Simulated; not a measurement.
# MgS (F-43m): Ga_Mg, q = +1

How does the lattice of MgS (F-43m) respond to Ga_Mg at charge +1, and which states lie at the filling edge? The model is a cell of 54 host atoms with 1 Mg taken out and 1 Ga put in.

Calculated with an electronic-structure code; plane-wave PAW DFT, r2SCAN; relaxation and single points of a defect supercell at fixed charge in a uniform background.

## 1. Starting point

The cell holds 54 atoms: 26 Mg, 27 S and 1 Ga. Cell: a = 12.014 Å, b = 12.014 Å, c = 12.014 Å, α = 60.0°, β = 60.0°, γ = 60.0°. It derives from MgS (space group F-43m). Nearest the centre at fractional (0.333, 0.667, 0.667): Ga35 at 0.00 Å, S34 at 2.45 Å, S30 at 2.45 Å, S18 at 2.45 Å, S36 at 2.45 Å, Mg29 at 4.00 Å, Mg13 at 4.00 Å, Mg25 at 4.00 Å. The cell carries charge +1.

Coordinates:

```xyz
54
Lattice="0.0000 8.4952 8.4952 8.4952 0.0000 8.4952 8.4952 8.4952 0.0000" Properties=species:S:1:pos:R:3 pbc="T T T"
Mg    0.0000    0.0000    0.0000
S     1.4159    1.4159    1.4159
Mg    2.8317    2.8317    0.0000
S     4.2476    4.2476    1.4159
Mg    5.6634    5.6634    0.0000
S     7.0793    7.0793    1.4159
Mg    2.8317    0.0000    2.8317
S     4.2476    1.4159    4.2476
Mg    5.6634    2.8317    2.8317
S     7.0793    4.2476    4.2476
Mg    8.4952    5.6634    2.8317
S     9.9110    7.0793    4.2476
Mg    5.6634    0.0000    5.6634
S     7.0793    1.4159    7.0793
Mg    8.4952    2.8317    5.6634
S     9.9110    4.2476    7.0793
Mg   11.3269    5.6634    5.6634
S    12.7427    7.0793    7.0793
Mg    0.0000    2.8317    2.8317
S     1.4159    4.2476    4.2476
Mg    2.8317    5.6634    2.8317
S     4.2476    7.0793    4.2476
Mg    5.6634    8.4952    2.8317
S     7.0793    9.9110    4.2476
Mg    2.8317    2.8317    5.6634
S     4.2476    4.2476    7.0793
Mg    5.6634    5.6634    5.6634
S     7.0793    7.0793    7.0793
Mg    8.4952    8.4952    5.6634
S     9.9110    9.9110    7.0793
Mg    5.6634    2.8317    8.4952
S     7.0793    4.2476    9.9110
Mg    8.4952    5.6634    8.4952
S     9.9110    7.0793    9.9110
Ga   11.3269    8.4952    8.4952
S    12.7427    9.9110    9.9110
Mg    0.0000    5.6634    5.6634
S     1.4159    7.0793    7.0793
Mg    2.8317    8.4952    5.6634
S     4.2476    9.9110    7.0793
Mg    5.6634   11.3269    5.6634
S     7.0793   12.7427    7.0793
Mg    2.8317    5.6634    8.4952
S     4.2476    7.0793    9.9110
Mg    5.6634    8.4952    8.4952
S     7.0793    9.9110    9.9110
Mg    8.4952   11.3269    8.4952
S     9.9110   12.7427    9.9110
Mg    5.6634    5.6634   11.3269
S     7.0793    7.0793   12.7427
Mg    8.4952    8.4952   11.3269
S     9.9110    9.9110   12.7427
Mg   11.3269   11.3269   11.3269
S    12.7427   12.7427   12.7427
```

Known beforehand: the electronic dielectric constant, 4.14, and the static one, 6.73, computed on the host (DFPT, PBEsol, on the r2SCAN cell), and a cell off the functional's own equilibrium shifts the ionic part.

The cell's shortest repeat is 12.0 Å.

## 2. Relaxing the atoms, r2SCAN

Each atom starts 0.05 Å or so off its site in a random direction: a symmetric start keeps its symmetry, and would miss off-centre moves and Jahn–Teller distortions. Forces are taken at one point at (¼, ¼, ¼). The cell holds 1 electron fewer than the neutral one, with a uniform background that keeps it neutral on the whole.

File qp1.relax/input.yaml:

```yaml
crystal:
  lattice:
    - [0.0, 2.83172021, 2.83172021]
    - [2.83172021, 0.0, 2.83172021]
    - [2.83172021, 2.83172021, 0.0]
  atoms:
    - { symbol: Mg, position: [0.0, 0.0, 0.0] }
    - { symbol: S, position: [0.25, 0.25, 0.25] }
  supercell: [3, 3, 3]
  defects: [{ substitution: { at: 34, symbol: Ga } }]
total_charge: 1
basis:
  ecutwfc: 500
  xc_grid: 2
hamiltonian:
  xc: r2scan
  pseudopotentials: { kind: paw, paw: { folder: soft_1 } }
kpoints:
  mp_grid: { grid: [1, 1, 1], shift: [0.25, 0.25, 0.25] }
scf:
  occupations: { method: fixed }
  max_iter: 100
output:
  forces: true
  charged_corrections: { epsilon: 4.14, static_epsilon: 6.73 }
relax:
  f_tol: 0.02
  max_steps: 80
  random_displacement: { amplitude: 0.05, seed: 6375 }
checkpoint:
  write: "../qp1.relax.run"
  compress: false
  write_wavefunctions: true
  write_every: 100000
```

Command:

```bash
dft run input.yaml --threads 4 --pin off --max-ram 15073MiB --backend cpu --events-out ev --progress --plain --runs-dir out
```

Numbers of over 12 decimals in the logs are rounded to 6 here.

Output:

```text
[... repeated set-up lines and file paths are left out, and long positions are rounded to six places ...]
Engine: dft, aarch64-unknown-linux-gnu
Pseudopotentials: kind: paw
Pseudopotential: Mg, paw, valence charge 10, recommended cutoff 500 eV (meta_gga), soft_1/Mg.paw
Pseudopotential: S, paw, valence charge 6, recommended cutoff 500 eV (meta_gga), soft_1/S.paw
Pseudopotential: Ga, paw, valence charge 13, recommended cutoff 500 eV (meta_gga), soft_1/Ga.paw
Functional definition: r2SCAN
  parameter k0 = 0.174
  parameter k1 = 0.065
  parameter a1 = 4.9479
  exchange = r2scan_x(k0 = k0, k1 = k1, a1 = a1)
  correlation = r2scan_c
Crystal: 54 atoms, lattice volume = 1226.153 Å³
Basis set: ecut = 500 eV, 30923 PW (Γ), exchange–correlation on 180×180×180 points (8 copies of the dense FFT grid, shifted against one another)
Bands: 271, of which v1, the nominal top of the filled ones, is band 217 counted from 1 (216 counted from 0)
Symmetry: 1 space group operations
k-points: 1
Non-local potential: Mg, projectors of the file, l = 0: 3, l = 1: 2, l = 2: 1
Non-local potential: S, projectors of the file, l = 0: 2, l = 1: 2, l = 2: 1
Non-local potential: Ga, projectors of the file, l = 0: 2, l = 1: 2, l = 2: 3, l = 3: 1
PAW form: soft (Blöchl's): semilocal exchange-correlation on the pseudo side does not see the compensation charge
PAW frozen core: Mg, regenerated for the run's functional (the file was generated under x = pbe(κ = 0.804, μ = 0.219515), c = pbe(β = 0.066725))
PAW frozen core: S, regenerated for the run's functional (the file was generated under x = pbe(κ = 0.804, μ = 0.219515), c = pbe(β = 0.066725))
PAW frozen core: Ga, regenerated for the run's functional (the file was generated under x = pbe(κ = 0.804, μ = 0.219515), c = pbe(β = 0.066725))
PAW one-centre angular grid: Mg, 302 points (default); XC on 224 Gauss nodes
PAW one-centre angular grid: S, 302 points (default); XC on 160 Gauss nodes
PAW one-centre angular grid: Ga, 590 points (default); XC on 160 Gauss nodes
Initial density: superposition of atomic densities (chi_scale 0.1, normalization cell, long waves kept (reshape's long-wave potential 0.10 eV rms))
Initial wavefunctions: pseudopotential atomic-orbital guess
Functional: x = r2scan, c = r2scan; τ floored in thin density (d = 2e-4 eV/Å³)
SCF iter   1: F=—  HF=-78422.954651 eV  |F-HF|=—  |Δ(HF+E_count)|=         —  Δρ=4.52e-2  dr2=2.27e1  dr2_τ=4.14e-1  ethr=3.10e-3  ⟨swp⟩=5.0  Hψ=788  notcnv=0  defer=49
preconditioner: auto → Resta (q_TF=auto, 2.295 Å⁻¹)  ε∞=3.1  [insulator: Δε(μ)=3.870 eV  Ē_g=11.114 eV  n_scr=258 (ndim 8)  ℏωp=15.9 eV  f_vac=0.000  ε∞_Penn≈3.1]
SCF iter   2: F=—  HF=-78421.996730 eV  |F-HF|=—  |Δ(HF+E_count)|=   9.58e-1  Δρ=2.25e-2  dr2=6.19e0  dr2_τ=1.09e-1  ethr=3.10e-3  ⟨swp⟩=3.0  Hψ=513  notcnv=0  defer=52
SCF iter   3: F=—  HF=-78423.623080 eV  |F-HF|=—  |Δ(HF+E_count)|=    1.63e0  Δρ=4.34e-3  dr2=3.13e-1  dr2_τ=5.73e-3  ethr=1.43e-3  ⟨swp⟩=4.0  Hψ=489  notcnv=0  defer=50
SCF iter   4: F=—  HF=-78423.730283 eV  |F-HF|=—  |Δ(HF+E_count)|=   1.07e-1  Δρ=8.64e-4  dr2=9.24e-3  dr2_τ=3.17e-4  ethr=7.21e-5  ⟨swp⟩=2.0  Hψ=399  notcnv=0  defer=52
SCF iter   5: F=—  HF=-78423.737009 eV  |F-HF|=—  |Δ(HF+E_count)|=   6.73e-3  Δρ=2.91e-4  dr2=1.50e-3  dr2_τ=7.44e-5  ethr=2.13e-6  ⟨swp⟩=3.0  Hψ=357  notcnv=0  defer=52
SCF iter   6: F=—  HF=-78423.736273 eV  |F-HF|=—  |Δ(HF+E_count)|=   7.35e-4  Δρ=1.12e-4  dr2=1.13e-4  dr2_τ=3.40e-6  ethr=3.45e-7  ⟨swp⟩=3.0  Hψ=338  notcnv=0  defer=52
SCF iter   7: F=—  HF=-78423.736272 eV  |F-HF|=—  |Δ(HF+E_count)|=   9.52e-7  Δρ=3.34e-5  dr2=1.39e-5  dr2_τ=5.33e-7  ethr=2.61e-8  ⟨swp⟩=2.0  Hψ=299  notcnv=0  defer=52
SCF iter   8: F=-78423.736285 eV  HF=-78423.736285 eV  |F-HF|=5.54e-7  |Δ(HF+E_count)|=   1.24e-5  Δρ=7.05e-6  dr2=7.68e-7  dr2_τ=1.99e-8  ethr=2.30e-9  ⟨swp⟩=4.0  Hψ=791  notcnv=0
SCF 1 converged in 8 iterations: F = -78423.736285 eV  dr2 = 7.68e-7
  greatest PAW one-centre occupation: 1.000 electrons in one spin orbital (limit 2), on the Mg atom at site 36 (counted from 0), in its partial waves of l = 0
relax step   1: F+E_penalty+E_count = -78423.73628538 eV  Δ(F+E_penalty+E_count) = +0.000e0 eV  max|allowed force component| = 1.242e0 eV/Å  Δτ_max = 0.0000 Å  (8 SCF iters, dr2 threshold 1.00e-5 eV, accepted)
[... the SCF cycles and remarks between the steps are left out from here to the last step ...]
relax step   2: F+E_penalty+E_count = -78424.63989233 eV  Δ(F+E_penalty+E_count) = -9.036e-1 eV  max|allowed force component| = 3.587e-1 eV/Å  Δτ_max = 0.1558 Å  (5 SCF iters, dr2 threshold 9.64e-5 eV, accepted)
relax step   3: F+E_penalty+E_count = -78424.73418257 eV  Δ(F+E_penalty+E_count) = -9.429e-2 eV  max|allowed force component| = 5.913e-2 eV/Å  Δτ_max = 0.0562 Å  (6 SCF iters, dr2 threshold 8.04e-6 eV, accepted)
SCF iter   1: F=—  HF=-78424.734035 eV  |F-HF|=—  |Δ(HF+E_count)|=         —  Δρ=6.28e-4  dr2=2.79e-3  dr2_τ=7.56e-3  ethr=1.10e-5  ⟨swp⟩=5.0  Hψ=608  notcnv=0  defer=52
SCF iter   2: F=—  HF=-78424.737572 eV  |F-HF|=—  |Δ(HF+E_count)|=   3.54e-3  Δρ=3.52e-4  dr2=7.99e-4  dr2_τ=5.37e-5  ethr=6.42e-7  ⟨swp⟩=2.0  Hψ=509  notcnv=0  defer=52
SCF iter   3: F=—  HF=-78424.737967 eV  |F-HF|=—  |Δ(HF+E_count)|=   3.95e-4  Δρ=4.40e-5  dr2=2.60e-5  dr2_τ=2.40e-6  ethr=1.84e-7  ⟨swp⟩=2.0  Hψ=429  notcnv=0  defer=49
SCF iter   4: F=—  HF=-78424.738525 eV  |F-HF|=—  |Δ(HF+E_count)|=   5.59e-4  Δρ=1.68e-5  dr2=3.84e-6  dr2_τ=7.88e-8  ethr=5.98e-9  ⟨swp⟩=2.0  Hψ=438  notcnv=0  defer=49
SCF iter   5: F=—  HF=-78424.738528 eV  |F-HF|=—  |Δ(HF+E_count)|=   2.53e-6  Δρ=9.71e-6  dr2=9.09e-7  dr2_τ=1.48e-8  ethr=8.85e-10  ⟨swp⟩=3.0  Hψ=336  notcnv=0  defer=49
SCF iter   6: F=-78424.738527 eV  HF=-78424.738527 eV  |F-HF|=3.50e-8  |Δ(HF+E_count)|=   7.77e-7  Δρ=2.63e-6  dr2=8.00e-8  dr2_τ=2.76e-9  ethr=2.30e-11  ⟨swp⟩=4.0  Hψ=933  notcnv=0
SCF 4 converged in 6 iterations: F = -78424.738527 eV  dr2 = 8.00e-8
relax step   4: F+E_penalty+E_count = -78424.73852727 eV  Δ(F+E_penalty+E_count) = -4.345e-3 eV  max|allowed force component| = 1.348e-2 eV/Å  Δτ_max = 0.0114 Å  (6 SCF iters, accepted)
NSCF: frozen V_eff on 1 k-points
the band table was solved once a step of the walk had ended and its energy, with any forces and stress, was formed, with the checks that follow a solve (1316 applications of the Hamiltonian). They found nothing against the state; [...]
iter 1 solved again at ethr=1.85e-11 eV; its pass at ethr=3.10e-3 eV (dr2=8.01e-8 eV) is discarded
SCF iter   1: F=—  HF=-78424.738527 eV  |F-HF|=—  |Δ(HF+E_count)|=         —  Δρ=2.63e-6  dr2=8.00e-8  dr2_τ=2.77e-9  ethr=1.85e-11  ⟨swp⟩=1.0  Hψ=753  notcnv=0
SCF iter   2: F=-78424.738527 eV  HF=-78424.738527 eV  |F-HF|=2.13e-8  |Δ(HF+E_count)|=   3.69e-8  Δρ=1.51e-6  dr2=2.76e-8  dr2_τ=4.66e-10  ethr=1.84e-11  ⟨swp⟩=4.0  Hψ=755  notcnv=0
SCF 5 converged in 2 iterations: F = -78424.738527 eV  dr2 = 2.76e-8
NSCF: frozen V_eff on 1 k-points
the band table was solved once a step of the walk had ended and its energy, with any forces and stress, was formed, with the checks that follow a solve (910 applications of the Hamiltonian). They found nothing against the state; [...]
SCF converged after 2 iterations
Free energy (F): -78424.738527 eV
Harris-Foulkes:  -78424.738527 eV  (|F-HF|=2.13e-8)
Internal energy: -78424.738527 eV  (E = F + TS)
E sigma→0 (E₀):  -78424.738527 eV
Fermi energy:    2.882973 eV
--- Per-component energies (eV) ---
  E_band       = -10191.139179
  E_kinetic    = 4801.822468
  E_local      = -53502.374932  (includes V_loc(G=0)·N_el)
  E_nonlocal   = 5904.846469
  E_hartree    = 19045.679991
  E_xc         = -2993.931939
  E_vxc        = -3423.190217  (∫ρ·V_xc dr)
  E_paw        = -26599.413168  (= ΣΔE_a)
  E_vpaw       = -2241.792577  (= ΣTr[D̂ρ^β])
  E_aug_tail   = -0.000493  (compensation charges beyond the density's cutoff)
  E_vtau       = 178.188112  (kinetic-family band-sum trace: ∫τ·v_τ [+ j·A + Jᵃ·Aᵃ] dr)
  E_ewald      = -25077.068746
  E_core_change = -4.298176  (= ΣΔE_core)
  E_smearing   = -0.000000  (= −TS)
  E_closure    = -0.000000  (closes the sum)
  E_deformation_potential = 10.493161  (in the stress; not in F)
  Σ components = -78424.738527   (vs F -78424.738527, Δ=0.00e0)
--- Forces (eV/Å), atoms counted from 1 ---
  atom   1  Mg    -0.00098998    -0.00075674    -0.00315428
  atom   2  S      0.00152955    -0.00055818     0.00169572
  [... 10 atoms left out ...]
  atom  13  Mg    -0.00505033    -0.00212977    -0.00040408
  [... 4 atoms left out ...]
  atom  18  S     -0.00957773     0.01319723     0.00885047
  [... 4 atoms left out ...]
  atom  23  Mg    -0.00314009    -0.00577966    -0.00912025
  [... 1 atom left out ...]
  atom  25  Mg     0.00151287    -0.00471970     0.00021663
  [... 4 atoms left out ...]
  atom  30  S      0.00656236    -0.00438839     0.00205527
  atom  31  Mg    -0.00803881    -0.00966839    -0.00499877
  [... 2 atoms left out ...]
  atom  34  S      0.00406694     0.00314116    -0.00963388
  atom  35  Ga     0.00143806     0.00291987     0.00200571
  atom  36  S     -0.00459671    -0.00572148    -0.00061225
  [... 16 atoms left out ...]
  atom  53  Mg     0.00207856    -0.00527970    -0.00903941
  [... 1 atom left out ...]
  max |Σ_I F_I| component: 2.95e-2 eV/Å
--- Charged-cell corrections in eV (Makov–Payne, q = +1.000 e, ε = 6.730) ---
  F (periodic)     = -78424.738527  (uncorrected; the corrections below are reported, never added to it)
  E_corr1          = +0.288690  (monopole, q²α_M/2εL)
  F Makov-Payne    = -78424.449838  (F + E_corr1; no measured alignment; for a localised charge, not one spread in a band: unchecked)
  no potential alignment in this run, which stands beside a crystal: run the host's input off dft write-host-input, and read the two finished runs by dft place-levels (neither reads a slab, a wire or a sheet, whose cell leaves a vacuum)
--- Band table (eV) ---
  k-point 0: bands = ["-73.7674", "-73.7672", "-73.7667", "-73.7666", [... 263 left out ...] "10.9597", "11.0323", "11.0331", "11.2072"]
--- Relaxed structure (4 steps of the walk, 4 accepted, 0 SCFs on fresh bases) ---
  F+E_penalty+E_count = -78424.73852727 eV   max|allowed force component| = 1.348e-2 eV/Å
  atoms:
    - { symbol: Mg, position: [-0.001543, 0.000839, 0.001242] }
    - { symbol: S, position: [0.082904, 0.083245, 0.083690] }
    [... 10 atoms left out ...]
    - { symbol: Mg, position: [0.000397, 0.664505, 0.003437] }
    [... 4 atoms left out ...]
    - { symbol: S, position: [0.096486, 0.745430, 0.745593] }
    [... 4 atoms left out ...]
    - { symbol: Mg, position: [0.330677, 0.003188, 0.665176] }
    [... 1 atom left out ...]
    - { symbol: Mg, position: [0.330771, 0.334118, 0.003275] }
    [... 4 atoms left out ...]
    - { symbol: S, position: [0.411364, 0.430742, 0.745474] }
    - { symbol: Mg, position: [0.330687, 0.664481, 0.003875] }
    [... 2 atoms left out ...]
    - { symbol: S, position: [0.411391, 0.745303, 0.431047] }
    - { symbol: Ga, position: [0.332614, 0.666859, 0.667146] }
    - { symbol: S, position: [0.411446, 0.745370, 0.746057] }
    [... 16 atoms left out ...]
    - { symbol: Mg, position: [0.669356, 0.664588, 0.665128] }
    [... 1 atom left out ...]
```

The job ended after 2.1 min (4 threads of Arm Neoverse V2, shared host; peak memory 2.9 GiB; 8 min of CPU time).

Step by step:

| step | energy less that of the first step (eV) | largest force component (eV/Å) |
| --- | --- | --- |
| 1 | 0.0000 | 1.2419 |
| 2 | -0.9036 | 0.3587 |
| 3 | -0.9979 | 0.0591 |
| 4 | -1.0022 | 0.0135 |

The atoms that moved most (Å, from the sites as typed, ahead of the random displacement, the mean shift of all atoms taken out):

```
atom      dx      dy      dz  length
 S30   0.078  -0.081   0.080   0.138
 S34   0.079   0.079  -0.079   0.137
 S18  -0.079   0.076   0.078   0.135
 S36  -0.076  -0.076  -0.078   0.133
Mg17  -0.039  -0.011  -0.010   0.042
Mg29  -0.011  -0.039  -0.008   0.041
Mg31   0.011   0.012  -0.036   0.039
Mg33  -0.011  -0.010  -0.036   0.039
```

The largest force component ends at 0.0135 eV/Å, within the tolerance of 0.02 eV/Å. The energy fell by 1.00 eV, counted from the randomly displaced start.

Neighbours of Ga35 at the end:

```
atom  distance (Å)
 S34         2.316
 S30         2.316
 S18         2.316
 S36         2.318
Mg13         4.016
Mg21         4.017
Mg23         4.017
 Mg5         4.018
Mg25         4.018
Mg51         4.019
Mg31         4.020
Mg47         4.020
Mg53         4.020
Mg17         4.020
Mg29         4.021
Mg33         4.022
```

(Part 1 of 2 ends here.)

[Logs are printed without paths, hosts, clocks, repeated set-up lines and the standing remarks that a program may print on its own settings, such as how far it seeks lower states.]

[Hosts, paths, dates, database ids (printed as entryN), source tags and the programs' standing remarks are cut or masked in the printed files.]

[A defect's name tells the site on which it was built; relaxed atoms can leave that site.]

[For some hosts the program warned that the k-mesh of the response run may be too coarse for force constants and the static dielectric constant; such warnings are not shown here.]
